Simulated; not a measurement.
**The gap of BeTe (F-43m): a ladder of methods and an error budget**

Wanted: the gap of BeTe (F-43m) by functionals, hybrids and G0W0, carried to the basis limit, with what remains uncertain.

Calculated with an electronic-structure code; density functionals, hybrids, G0W0, plane waves, PAW.

**What was measured.**

- Gap 2.7 eV: absolute (indirect, Gamma to X) gap; bulk crystal (quoted from earlier experiment) (quoted in “The band structure of BeTe - a combined experimental and theoretical study”, 1997, arxiv:cond-mat/9712266).

- Gap 2.8 eV: absolute (indirect, Gamma to X) gap, second literature value; film (quoted from earlier experiment) (quoted in “The band structure of BeTe - a combined experimental and theoretical study”, 1997, arxiv:cond-mat/9712266).

## (1) The starting structure

Symmetry: F-43m, No. 216, cubic system. Conventional cell: a = 5.663 Å, b = 5.663 Å, c = 5.663 Å, α = 90.00°, β = 90.00°, γ = 90.00°. Nearest to Be lie 4 Te at 2.45 Å. Te has 4 Be at 2.45 Å nearest. Farther neighbours and most contacts between anions are not listed.

Structure file:

```cif
data_structure
_symmetry_space_group_name_H-M 'F-43m'
_symmetry_Int_Tables_number 216
_cell_length_a 5.6629
_cell_length_b 5.6629
_cell_length_c 5.6629
_cell_angle_alpha 90.000
_cell_angle_beta 90.000
_cell_angle_gamma 90.000
_cell_volume 181.60
loop_
_atom_site_label
_atom_site_type_symbol
_atom_site_symmetry_multiplicity
_atom_site_Wyckoff_symbol
_atom_site_fract_x
_atom_site_fract_y
_atom_site_fract_z
_atom_site_occupancy
Be1 Be 4 a 0.00000 0.00000 0.00000 1
Te1 Te 4 c 0.25000 0.25000 0.25000 1
```

The cell and positions are those that the Materials Project relaxed with its own functionals (PBE, PBE+U or r2SCAN), kept fixed. Spin-orbit coupling is left out unless a step names it.

## (2) PBE bands

Levels along a band path, at the cheap level, show where the edges lie and whether the meshes to come will hold them.

This step: DFT, PBE, plane waves, PAW; PAW set soft_1.

Contents of input.yaml:

```yaml
crystal:
  lattice:
    - [0.0, 2.8314587876, 2.8314587876]
    - [2.8314587876, 0.0, 2.8314587876]
    - [2.8314587876, 2.8314587876, 0.0]
  atoms:
    - { symbol: Be, position: [0.0, 0.0, 0.0] }
    - { symbol: Te, position: [0.75, 0.75, 0.75] }
kpoints:
  mp_grid: { grid: [8, 8, 8] }
  band_path:
    path:
      - [[0.0, 0.0, 0.0], [-0.5, -0.5, 0.0], [-0.375, -0.375, 0.25]]
      - [[-0.375, 0.0, 0.375], [0.0, 0.0, 0.0], [0.0, 0.0, 0.5], [-0.5, -0.25, 0.25], [-0.5, -0.5, 0.0]]
    npoints: 10
hamiltonian:
  xc: pbe
  pseudopotentials: { kind: paw, paw: { folder: soft_1 } }
scf:
  occupations: { method: fermi_dirac, width: 0.02 }
  n_extra_bands: 4
output:
  eigenvalues: true
  write_density: true
  write_potential: true
  elf: true
  volumetric_format: npy
```

Run with:

```sh
$ dft run input.yaml --threads 3 --pin off --max-ram 92160MiB --backend cuda --events-out ev --progress --plain --runs-dir out --devices 1 --max-vram 13GiB
```

Numbers of over 12 decimals in the logs are rounded to 6 here.

The log of the run:

```text
scf.n_extra_bands = 4 over 9 filled bands (N_el = 18.0): the run solves 13 bands
GPUs: using 1 of 1 available (devices: 1).
Engine: dft, x86_64-unknown-linux-gnu
Pseudopotentials: kind: paw
Pseudopotential: Be, paw, valence charge 2, recommended cutoff 420 eV (normal), soft_1/Be.paw
Pseudopotential: Te, paw, valence charge 16, recommended cutoff 420 eV (normal), soft_1/Te.paw
Functional definition: PBE
  parameter kappa = 0.804
  parameter beta = 0.066725
  exchange = pbe_x(kappa = kappa, mu = beta*pi^2/3)
  correlation = pbe_c(beta = beta)
device memory: the entry about to start is reckoned to put 0.7 GiB on a device that reports 49.9 GiB free (of which the cap on the GPU budget leaves the run 13.0 GiB)
GPU FFT provider: cuFFT
GPU libraries: cuBLAS 13.8.2, cuFFT 12.4.0, cuSOLVER 12.3.4
Crystal: 2 atoms, lattice volume = 45.401 Å³
Basis set: ecut = 420 eV, 893 PW (Γ)
Bands: 13, of which v1, the nominal top of the filled ones, is band 9 counted from 1 (8 counted from 0)
Symmetry: 24 space group operations
Space group: F-43m (ITA 216), of the structure as read, at distance tolerance 3.6e-5 Å
k-points: 29 of 512 (time reversal used)
Non-local potential: Be, projectors of the file, l = 0: 2, l = 1: 2, l = 2: 1
Non-local potential: Te, projectors of the file, l = 0: 2, l = 1: 2, l = 2: 2, l = 3: 1
PAW form: soft (Blöchl's): semilocal exchange-correlation on the pseudo side does not see the compensation charge
PAW one-centre angular grid: Be, 110 points (default); XC on 64 Gauss nodes
PAW one-centre angular grid: Te, 590 points (default); XC on 64 Gauss nodes
Initial density: superposition of atomic densities (chi_scale 0.1, normalization cell, long waves kept (reshape's long-wave potential 0.00 eV rms))
Initial wavefunctions: pseudopotential atomic-orbital guess
GPU buffer pool allocated for 19683 grid points (all kernels)
GPU transforms: local potential and band sums: pruned to the plane-wave sphere, on 25×27×27
Functional: x = pbe(κ = 0.804, μ = 0.219515), c = pbe(β = 0.066725)
SCF iter   1: F=—  HF=-7073.662400 eV  |F-HF|=—  |Δ(HF+E_count)|=         —  Δρ=3.03e-2  dr2=4.90e-1  ethr=3.10e-3  ⟨swp⟩=7.1  Hψ=2711  notcnv=0
preconditioner: auto → none  [insulator: Δε(μ)=2.007 eV  Ē_g=10.138 eV  σ=0.020 eV  W_gap=1.00  n_scr=14 (ndim 8)  ℏωp=15.6 eV  f_vac=0.000  D(μ)=0.00/eV (n_scr^D=0)  ε∞_Penn≈3.4]
SCF iter   2: F=—  HF=-7073.541937 eV  |F-HF|=—  |Δ(HF+E_count)|=   1.20e-1  Δρ=1.22e-2  dr2=5.74e-2  ethr=2.72e-3  ⟨swp⟩=2.1  Hψ=730  notcnv=0
SCF iter   3: F=—  HF=-7073.539772 eV  |F-HF|=—  |Δ(HF+E_count)|=   2.16e-3  Δρ=2.85e-3  dr2=2.46e-3  ethr=3.19e-4  ⟨swp⟩=2.4  Hψ=615  notcnv=0
SCF iter   4: F=—  HF=-7073.540042 eV  |F-HF|=—  |Δ(HF+E_count)|=   2.69e-4  Δρ=7.36e-4  dr2=1.72e-4  ethr=1.37e-5  ⟨swp⟩=3.3  Hψ=763  notcnv=0
SCF iter   5: F=—  HF=-7073.540018 eV  |F-HF|=—  |Δ(HF+E_count)|=   2.37e-5  Δρ=1.12e-4  dr2=2.44e-6  ethr=9.53e-7  ⟨swp⟩=2.0  Hψ=492  notcnv=0
SCF iter   6: F=—  HF=-7073.540101 eV  |F-HF|=—  |Δ(HF+E_count)|=   8.29e-5  Δρ=9.49e-6  dr2=2.48e-8  ethr=5.56e-10  ⟨swp⟩=3.2  Hψ=1480  notcnv=0
SCF iter   7: F=-7073.540101 eV  HF=-7073.540101 eV  |F-HF|=7.73e-11  |Δ(HF+E_count)|=   6.03e-8  Δρ=6.97e-7  dr2=3.69e-10  ethr=1.38e-10  ⟨swp⟩=1.0  Hψ=986  notcnv=0
SCF 1 converged in 7 iterations: F = -7073.540101 eV  dr2 = 3.69e-10
[...]
device memory: the entry about to start is reckoned to put 0.8 GiB on a device that reports 53.2 GiB free (of which the cap on the GPU budget leaves the run 13.0 GiB)
NSCF: frozen V_eff on 62 k-points, pencils in batches of 32, up to order 60
SCF converged after 7 iterations
Free energy (F): -7073.540101 eV
Harris-Foulkes:  -7073.540101 eV  (|F-HF|=7.73e-11)
Internal energy: -7073.540101 eV  (E = F + TS)
E sigma→0 (E₀):  -7073.540101 eV
Fermi energy:    8.188700 eV
--- Per-component energies (eV) ---
  E_band       = -271.345913
  E_kinetic    = 191.527725
  E_local      = -1751.808191  (includes V_loc(G=0)·N_el)
  E_nonlocal   = 71.583743
  E_hartree    = 870.802694
  E_xc         = -141.328259
  E_vxc        = -120.772542  (∫ρ·V_xc dr)
  E_paw        = -4733.476686  (= ΣΔE_a)
  E_vpaw       = -403.481379  (= ΣTr[D̂ρ^β])
  E_aug_tail   = 0.000086  (compensation charges beyond the density's cutoff)
  E_ewald      = -1580.841214
  E_smearing   = -0.000000  (= −TS)
  E_closure    = 0.000000  (closes the sum)
  Σ components = -7073.540101   (vs F -7073.540101, Δ=0.00e0)
--- Band table (eV; the first three rows and the last of 29) ---
  k-point 0: bands = [... 5 lower, -5.0150, 7.1755, 7.1755, 7.1755, 10.8163, 10.8163, 10.8163, 10.8800]
  k-point 1: bands = [... 5 lower, -4.8711, 5.8844, 6.9481, 6.9481, 10.6967, 11.1523, 11.1523, 12.1979]
  k-point 2: bands = [... 5 lower, -4.4752, 3.9177, 6.5213, 6.5213, 10.4636, 11.6781, 11.6781, 14.1330]
  k-point 28: bands = [... 5 lower, -3.2090, 2.6702, 3.5758, 4.0545, 12.4729, 12.7135, 12.7670, 13.3139]
```

It took 6.4 s on 1 × NVIDIA H100 80GB HBM3 (shared by 6 runs) with 3 threads of AMD EPYC 7R13 (Zen 3), shared host; peak memory 0.9 GiB; 3.6 s of CPU time.

In the SCF lines HF is the Harris–Foulkes energy and dr2 the Hartree energy of the density residual, in eV; the loop may stop once dr2 is under the threshold and the program's other checks hold. Hψ counts applications of the Hamiltonian.

This step gave:

```
filled bands         : 9
gap                  : 2.026 eV
valence top at       : Γ
conduction bottom at : X
least direct gap     : 3.641 eV
```

The gap is indirect, with the least direct gap 1.61 eV higher.

The electronic bands at the labelled points (eV, zero at the top of the highest nominally filled band):

```csv
point,band 6,band 7,band 8,band 9,band 10,band 11,band 12,band 13
Γ,-12.19,0.00,0.00,0.00,3.64,3.64,3.64,3.70
halfway,-11.47,-2.86,-1.63,-1.63,2.64,4.40,6.43,6.43
X,-10.42,-5.02,-2.58,-2.58,2.03,2.70,9.64,9.64
halfway,-10.41,-4.92,-3.06,-2.47,2.35,3.37,9.05,9.11
U,-10.44,-4.67,-3.78,-2.17,2.74,5.27,7.85,8.12
jump to K,-10.44,-4.67,-3.78,-2.17,2.74,5.27,7.85,8.12
halfway,-11.41,-3.47,-2.21,-0.65,4.04,4.68,5.20,6.25
Γ,-12.19,0.00,0.00,0.00,3.64,3.64,3.64,3.70
halfway,-11.65,-3.26,-0.65,-0.65,3.29,4.50,4.50,6.96
L,-10.89,-5.43,-1.10,-1.10,3.04,4.62,4.62,7.84
halfway,-10.66,-5.02,-2.83,-1.85,4.20,4.41,6.64,7.73
W,-10.38,-4.51,-3.60,-3.12,5.30,5.54,5.59,6.14
halfway,-10.40,-4.83,-3.05,-2.87,3.05,3.66,8.21,8.39
X,-10.42,-5.02,-2.58,-2.58,2.03,2.70,9.64,9.64
```

The electronic bands as a text plot (rows in eV, shown from -8.0 to 3.7 only):

```
    3.5 |+++     +     +    +++      ++++++++      +         ++
    3.0 |   +++   +++ +   ++                 ++++++            ++
    2.5 |      +++   + +++                                    +
    2.0 |         +++++                                        ++
    1.5 |
    1.0 |
    0.5 |
    0.0 |**                         ******
   -0.4 | **                    ******  * ***
   -0.9 |  **                  *  ***    *   ******
   -1.4 |   ****            ***  *                ****
   -1.9 |       *          *      **      *         * **
   -2.4 |    **  **********     *          *         *  *       *
   -2.9 |      *      **       * *                    *  *******
   -3.4 |       *       *    ** *           *          ** ****
   -3.9 |                ****  *             *           *
   -4.3 |        *         ****               *          ***
   -4.8 |         *********                    *      ***   *****
   -5.3 |                                       ******
   -5.8 |
   -6.3 |
   -6.8 |
   -7.3 |
   -7.8 |
         Γ           X  U|K            Γ         L        W     X
```

Electrostatic potential energy in the ac plane of a cell with a along [110], b along [-110] and c along [001] of the cube at fractional y = 0.000, with atoms of Be and Te within 0.2 Å of it. With pseudopotentials it is smooth inside the atoms' cores, unlike the true potential.

Ten even steps from '0' (-28 eV) to '9' (11 eV), each cell a mean:
```
0279999985002799999850
4689999997546899999975
8899999999888999999998
9999999999999999999999
9999999999999999999999
9999999999999999999999
9999999999999999999999
9999888999999998889999
9997534689999975346899
9984131279999841312799
9971598158999715981589
9971598148999715981489
7874132268778741322687
2577534686325775346863
0278888884002788888840
```
Columns run along a (8.0 Å; values clipped at the 3rd and 97th percentile), rows up along c (5.7 Å), edges of the conventional cell, whose origin can differ from the input's. Atoms in or near the plane, at fractional coordinates: Be at (0.50, 0.00), Be at (0.00, 0.00), Te at (0.75, 0.25), Te at (0.25, 0.25).

Valence density in the ac plane of a cell with a along [110], b along [-110] and c along [001] of the cube at fractional y = 0.000, with atoms of Be and Te within 0.2 Å of it. It is the smooth field of the valence electrons, not physical close to the nuclei.

Ten steps, logarithmic in the rise over the least value, from '_' (0 e/Å³) to '@' (15 e/Å³), each cell a mean:
```
..........____..................____........
......____________..........____________....
....______________........______________....
..____________________..____________________
____________________________________________
____________________________________________
____________________________________________
______....::....____________....::....______
____..::------::..________..::------::..____
____::--++##**==::..______::--++##**==::..__
__..::==%%@@@@**--....__..::==%%@@@@**--....
....::==%%@@@@**--::......::==%%@@@@**--::..
..::::--**####==--::....::::--**####==--::..
..::::----==----::::....::::----==----::::..
__..::::::::::::::....__..::::::::::::::....
```
Columns run along a (8.0 Å), rows up along c (5.7 Å), edges of the conventional cell, whose origin can differ from the input's. Atoms in or near the plane, at fractional coordinates: Be at (0.50, 0.00), Be at (0.00, 0.00), Te at (0.75, 0.25), Te at (0.25, 0.25).

## (3) LDA

A second semilocal functional shows how much of the gap hangs on that choice alone.

This step: DFT, LDA, plane waves, PAW; PAW set soft_1.

Contents of input.yaml:

```yaml
crystal:
  lattice:
    - [0.0, 2.8314587876, 2.8314587876]
    - [2.8314587876, 0.0, 2.8314587876]
    - [2.8314587876, 2.8314587876, 0.0]
  atoms:
    - { symbol: Be, position: [0.0, 0.0, 0.0] }
    - { symbol: Te, position: [0.75, 0.75, 0.75] }
kpoints:
  mp_grid: { grid: [8, 8, 8] }
  band_path:
    path:
      - [0.0, 0.0, 0.0]
      - [-0.5, -0.5, 0.0]
      - [-0.375, -0.375, 0.25]
      - [-0.375, 0.0, 0.375]
      - [0.0, 0.0, 0.5]
      - [-0.5, -0.25, 0.25]
    npoints: 1
hamiltonian:
  xc: lda
  pseudopotentials: { kind: paw, paw: { folder: soft_1 }, xc_functional: pbe }
scf:
  occupations: { method: fixed }
  n_extra_bands: 4
output:
  eigenvalues: true
```

The log of the run:

```text
[...]
GPUs: using 1 of 1 available (devices: 1).
[...]
GPU FFT provider: cuFFT
GPU libraries: cuBLAS 13.8.2, cuFFT 12.4.0, cuSOLVER 12.3.4
Crystal: 2 atoms, lattice volume = 45.401 Å³
Basis set: ecut = 420 eV, 893 PW (Γ)
Bands: 13, of which v1, the nominal top of the filled ones, is band 9 counted from 1 (8 counted from 0)
Symmetry: 24 space group operations
[...]
Fermi energy:    6.912537 eV
[...]
--- Band table (eV; the first three rows and the last of 29) ---
  k-point 0: bands = [... 5 lower, -5.3284, 6.9125, 6.9125, 6.9125, 10.4825, 10.5428, 10.5428, 10.5428]
  k-point 1: bands = [... 5 lower, -5.1862, 5.6145, 6.6862, 6.6862, 10.3731, 10.8759, 10.8759, 11.8595]
  k-point 2: bands = [... 5 lower, -4.7957, 3.6511, 6.2614, 6.2614, 10.1536, 11.3969, 11.3969, 13.7659]
  k-point 28: bands = [... 5 lower, -3.5582, 2.4681, 3.2981, 3.7802, 12.1182, 12.3700, 12.4439, 13.0707]
[key lines of the parts left out:]
SCF converged after 7 iterations
Free energy (F): -6916.197450 eV
```

Run time: 10 s. Hardware: 1 × NVIDIA H100 80GB HBM3 (shared by 6 runs) with 3 threads; peak memory 0.86 GiB.

Numbers from this step:

| Item | Value |
| --- | --- |
| gap | 1.924 eV |
| valence top at | Γ |
| conduction bottom at | X |
| least direct gap | 3.570 eV |

The gap stands −0.10 eV against PBE.

## (4) PBE+SOC

The many-body steps leave out spin-orbit coupling, so its effect is taken from a two-component run, with twice the bands.

This step: DFT, PBE with spin-orbit coupling, plane waves, PAW; PAW set soft_1.

Changes to input.yaml since step 3:

```diff
@@ -20,7 +20,10 @@
 hamiltonian:
-  xc: lda
-  pseudopotentials: { kind: paw, paw: { folder: soft_1 }, xc_functional: pbe }
+  xc: pbe
+  pseudopotentials: { kind: paw_fr, paw: { folder: soft_1 } }
 scf:
   occupations: { method: fixed }
-  n_extra_bands: 4
+  n_extra_bands: 8
+magnetization:
+  noncollinear: true
+  spin_orbit: true
 output:
```

The log of the run:

```text
[...]
GPUs: using 1 of 1 available (devices: 1).
[...]
non-collinear run that drives no moment, with spin-orbit: no starting moment large enough to seed its density (crystal.atoms[].spin), no starting occupations that ask for one, no magnetisation constraint and no magnetic field, so the semilocal B_xc is pinned to zero
[...]
GPU FFT provider: cuFFT
[...]
k-point 0: bands = [... 14 lower, 7.4659, 7.4659, 7.4659, 7.4659, 10.7774, 10.7774, 10.8395, 10.8395, ... 4 higher]
  k-point 1: bands = [... 14 lower, 6.7739, 6.7739, 7.2202, 7.2213, 10.6977, 10.6977, 11.1088, 11.1088, ... 4 higher]
  k-point 2: bands = [... 14 lower, 6.2614, 6.2614, 6.7714, 6.7731, 10.4655, 10.4655, 11.6224, 11.6224, ... 4 higher]
  k-point 28: bands = [... 14 lower, 3.2879, 3.7488, 4.0694, 4.1277, 12.4103, 12.4569, 12.7092, 12.7141, ... 4 higher]
[key lines of the parts left out:]
SCF converged after 7 iterations
Magnetization: |M| = 0.0000 μB,  M = (+0.0000, +0.0000, +0.0000) μB
Free energy (F): -7076.239587 eV
Fermi energy:    7.465860 eV
```

Run time: 11 s. Hardware: 1 × NVIDIA H100 80GB HBM3 (shared by 6 runs) with 3 threads; peak memory 0.9 GiB; 20 s of CPU time.

Numbers from this step:

```
gap                  : 1.736 eV
valence top at       : Γ
conduction bottom at : X
least direct gap     : 3.312 eV
```

The gap stands −0.29 eV against PBE.

## (5) r2SCAN

The meta-GGA depends on the orbitals through the kinetic-energy density, which usually opens the gap somewhat.

This step: DFT, r2SCAN, plane waves, PAW; PAW set soft_1.

input.yaml, the sections that differ from step 4:

```yaml
hamiltonian:
  xc: r2scan
  pseudopotentials: { kind: paw, paw: { folder: soft_1 } }
scf:
  occupations: { method: fixed }
  n_extra_bands: 4
output:
  eigenvalues: true
  write_density: true
  write_potential: true
  elf: true
  volumetric_format: npy
# crystal, kpoints: as in step 4
# magnetization: removed
```

The log of the run:

```text
[...]
GPUs: using 1 of 1 available (devices: 1).
[...]
GPU FFT provider: cuFFT
GPU libraries: cuBLAS 13.8.2, cuFFT 12.4.0, cuSOLVER 12.3.4
Crystal: 2 atoms, lattice volume = 45.401 Å³
Basis set: ecut = 500 eV, 1139 PW (Γ), exchange–correlation on 120×120×120 points (64 copies of the dense FFT grid, shifted against one another)
[...]
Fermi energy:    7.011388 eV
[...]
--- Band table (eV; the first three rows and the last of 29) ---
  k-point 0: bands = [... 5 lower, -5.6650, 7.0114, 7.0114, 7.0114, 11.0560, 11.0560, 11.0560, 11.3801]
  k-point 1: bands = [... 5 lower, -5.5113, 5.7054, 6.7793, 6.7793, 11.0214, 11.4056, 11.4056, 12.6240]
  k-point 2: bands = [... 5 lower, -5.0874, 3.6541, 6.3380, 6.3380, 10.7777, 11.9522, 11.9522, 14.6353]
  k-point 28: bands = [... 5 lower, -3.7156, 2.2903, 3.2807, 3.7915, 12.6945, 13.1198, 13.1980, 13.6150]
[key lines of the parts left out:]
SCF converged after 7 iterations
Free energy (F): -7089.170955 eV
```

Wall time 7.9 s (1 × NVIDIA H100 80GB HBM3 (shared by 6 runs) with 3 threads); peak memory 0.92 GiB.

This step gave:

```
gap                  : 2.385 eV
valence top at       : Γ
conduction bottom at : X
least direct gap     : 4.045 eV
```

The gap stands +0.36 eV against PBE.

## (6) HSE06

HSE06 mixes in a quarter of exact exchange at short range. Exchange couples all pairs of k points, which makes a full band path dear, so levels are read on the mesh and at chosen points.

This step: DFT, HSE06, plane waves, PAW; PAW set soft_1.

input.yaml, the sections that differ from step 5:

```yaml
kpoints:
  mp_grid: { grid: [4, 4, 4] }
  band_path:
    path:
      - [0.0, 0.0, 0.0]
      - [-0.5, -0.5, 0.0]
      - [-0.375, -0.375, 0.25]
      - [-0.375, 0.0, 0.375]
      - [0.0, 0.0, 0.5]
      - [-0.5, -0.25, 0.25]
    npoints: 1
hamiltonian:
  xc: hse06
  pseudopotentials: { kind: paw, paw: { folder: soft_1 } }
output:
  eigenvalues: true
# crystal, scf: as in step 5
```

The log of the run:

```text
[...]
GPUs: using 1 of 1 available (devices: 1).
[...]
davidson cushion auto → on  (no smearing: the cushion is to keep the highest requested band from converging to the state above it; pin scf.eigensolver.cushion to override)
[...]
GPU FFT provider: cuFFT
GPU libraries: cuBLAS 13.8.2, cuFFT 12.4.0, cuSOLVER 12.3.4
Crystal: 2 atoms, lattice volume = 45.401 Å³
Basis set: ecut = 420 eV, 893 PW (Γ)
[...]
E sigma→0 (E₀):  -7078.205964 eV
Fermi energy:    6.726682 eV
[...]
--- Band table (eV; the first three rows and the last of 8) ---
  k-point 0: bands = [... 5 lower, -6.6285, 6.7267, 6.7267, 6.7267, 11.2178, 11.2178, 11.2178, 11.4080]
  k-point 1: bands = [... 5 lower, -6.0180, 3.2029, 6.0303, 6.0303, 10.8683, 12.1289, 12.1289, 14.7702]
  k-point 2: bands = [... 5 lower, -5.1443, 0.7537, 5.5354, 5.5354, 10.6007, 12.2208, 12.2208, 15.5481]
  k-point 7: bands = [... 5 lower, -4.5613, 1.7427, 2.8225, 3.3640, 12.8154, 13.2181, 13.3230, 13.8757]
[key lines of the parts left out:]
Free energy (F): -7078.205964 eV
```

The job ended after 17 s (1 × NVIDIA H100 80GB HBM3 (shared by 6 runs) with 3 threads; peak memory 1 GiB; 12 s of CPU time).

Numbers from this step:

| Property | Result |
| --- | --- |
| gap | 2.715 eV |
| valence top at | Γ |
| conduction bottom at | X |
| least direct gap | 4.491 eV |

The gap stands +0.69 eV against PBE.

(Part 1 of 3 ends here.)

[Paths, hosts, dates, memory and timing lines, banners, echoed tables and standing remarks are left out of the program output.]

[Logs are printed without paths, hosts, clocks, repeated set-up lines and the standing remarks that a program may print on its own settings, such as how far it seeks lower states.]

[Runs of the session that timed out or met a known fault of the program may be left out.]

[Cells called generated may have been cut or substituted from an entry of the Crystallography Open Database or the Materials Project.]

[Hosts, paths, dates, database ids (printed as entryN), source tags and the programs' standing remarks are cut or masked in the printed files.]
